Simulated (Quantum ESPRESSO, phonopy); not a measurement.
# HfO2: optical frequency at Gamma without the LO-TO term, mode 7 against V/V0, fitted and tested on a withheld row

System: HfO2, 1 Hf and 2 O in the cell, space group Fm-3m. Cell as run: a = 3.556, b = 3.556, c = 3.556 Å, angles 60.0, 60.0, 60.0°, 3 atoms. From the study “HfO2 (Fm-3m): phonons against volume”.

Method: DFT PBEsol, scalar-relativistic, plane waves, GBRV ultrasoft pseudopotentials (Quantum ESPRESSO 7.5). Settings shared by all rows: cutoff 45 Ry. Imaginary modes appear at V/V0 = 0.97, 0.985, 1, 1.015, 1.03 and 1.05, so too few stable volumes remain for a free-energy fit. The printed pressures lie 0.31 GPa below −dE/dV of the same runs on average, in a series that spans 21 GPa: energy and stress disagree, as they do when the basis is incomplete, so the pressures are not converged. The supercell is small, so only a few wavevectors are exact.

Results; the value marked ? is withheld:

```tsv
V/V0	optical frequency at Gamma without the LO-TO term, mode 7 (cm⁻¹)
0.97	616.00
0.985	601.98
1	588.21
1.015	574.90
1.03	561.99
1.05	?
```

What optical frequency at Gamma without the LO-TO term, mode 7 should the row at V/V0 = 1.05 hold? Fit a suitable law to the other rows.

**Law.** A mode with a constant Grüneisen parameter γ obeys ln ω = const − γ ln V, a straight line in u = ln(V/1.015). In symbols, ln ω = c0 + c1 u, with optical frequency at Gamma without the LO-TO term, mode 7 in cm⁻¹.

**Fit.** Least squares on 5 rows: the means are -0.0151138 for u and 6.37724 for ln ω; the sums about the means are Sxx = 0.00225132 and Sxy = -0.00344196. So c1 = Sxy/Sxx = -1.5289 and c0 = 6.37724 − c1 × (-0.0151138) = 6.35413.

```tsv
V/V0	u	ln ω	computed	fit	computed − fit
0.97	-0.045348	6.4232	616.00	616.133	-0.133
0.985	-0.030002	6.4002	601.98	601.845	0.135
1	-0.014889	6.3771	588.21	588.098	0.112
1.015	0	6.3542	574.90	574.862	0.038
1.03	0.01467	6.3315	561.99	562.112	-0.122
```

The slope gives γ = −c1 = 1.53: the frequency falls as the cell expands.

**Prediction.** At V/V0 = 1.05, u = 0.033902, the fit gives ln ω = 6.3023, so the law predicts 545.824 cm⁻¹. The computed value is 545.54 cm⁻¹, 0.284 below the prediction (0.1 % of it). The row lies beyond the fitted rows, so this is an extrapolation.

Wall times in the study that this comes from, which may hold more runs than are used here (PBEsol, HfO2, cutoff 45 Ry), on shared hosts:

| program | run | atoms | k-mesh | supercell | hardware | runs | wall time |
| --- | --- | --- | --- | --- | --- | --- | --- |
| Quantum ESPRESSO's pw.x | SCF | 3 | 6×6×6 | – | 8 MPI ranks of Arm Neoverse V2 | 1 | 2.1 s |
| Quantum ESPRESSO's pw.x | cell relaxation | 3 | 8×8×8 | – | 8 MPI ranks of Arm Neoverse V2 | 1 | 14 s |
| Quantum ESPRESSO's pw.x | SCF | 3 | 8×8×8 | – | 8 MPI ranks of Arm Neoverse V2 | 6 | 3.1 to 3.8 s each |
| Quantum ESPRESSO's ph.x | phonons by linear response | 3 | 8×8×8 | – | 8 MPI ranks of Arm Neoverse V2 | 6 | 54 to 57 s each |
| Quantum ESPRESSO's pw.x | SCF | 24 in the unit cell | 3×3×3 | 2×2×2 | 4 MPI ranks of Arm Neoverse V2 | 7 | 1.9 to 2.8 min each |

Each time is that of one step. Some steps read the files of earlier runs, which need not all be listed here.

[Logs are printed without paths, hosts, clocks, repeated set-up lines and the standing remarks that a program may print on its own settings, such as how far it seeks lower states.]

[Hosts, paths, dates, database ids (printed as entryN), source tags and the programs' standing remarks are cut or masked in the printed files.]

[A step with changed settings may run another functional than the one named; its input shows which.]
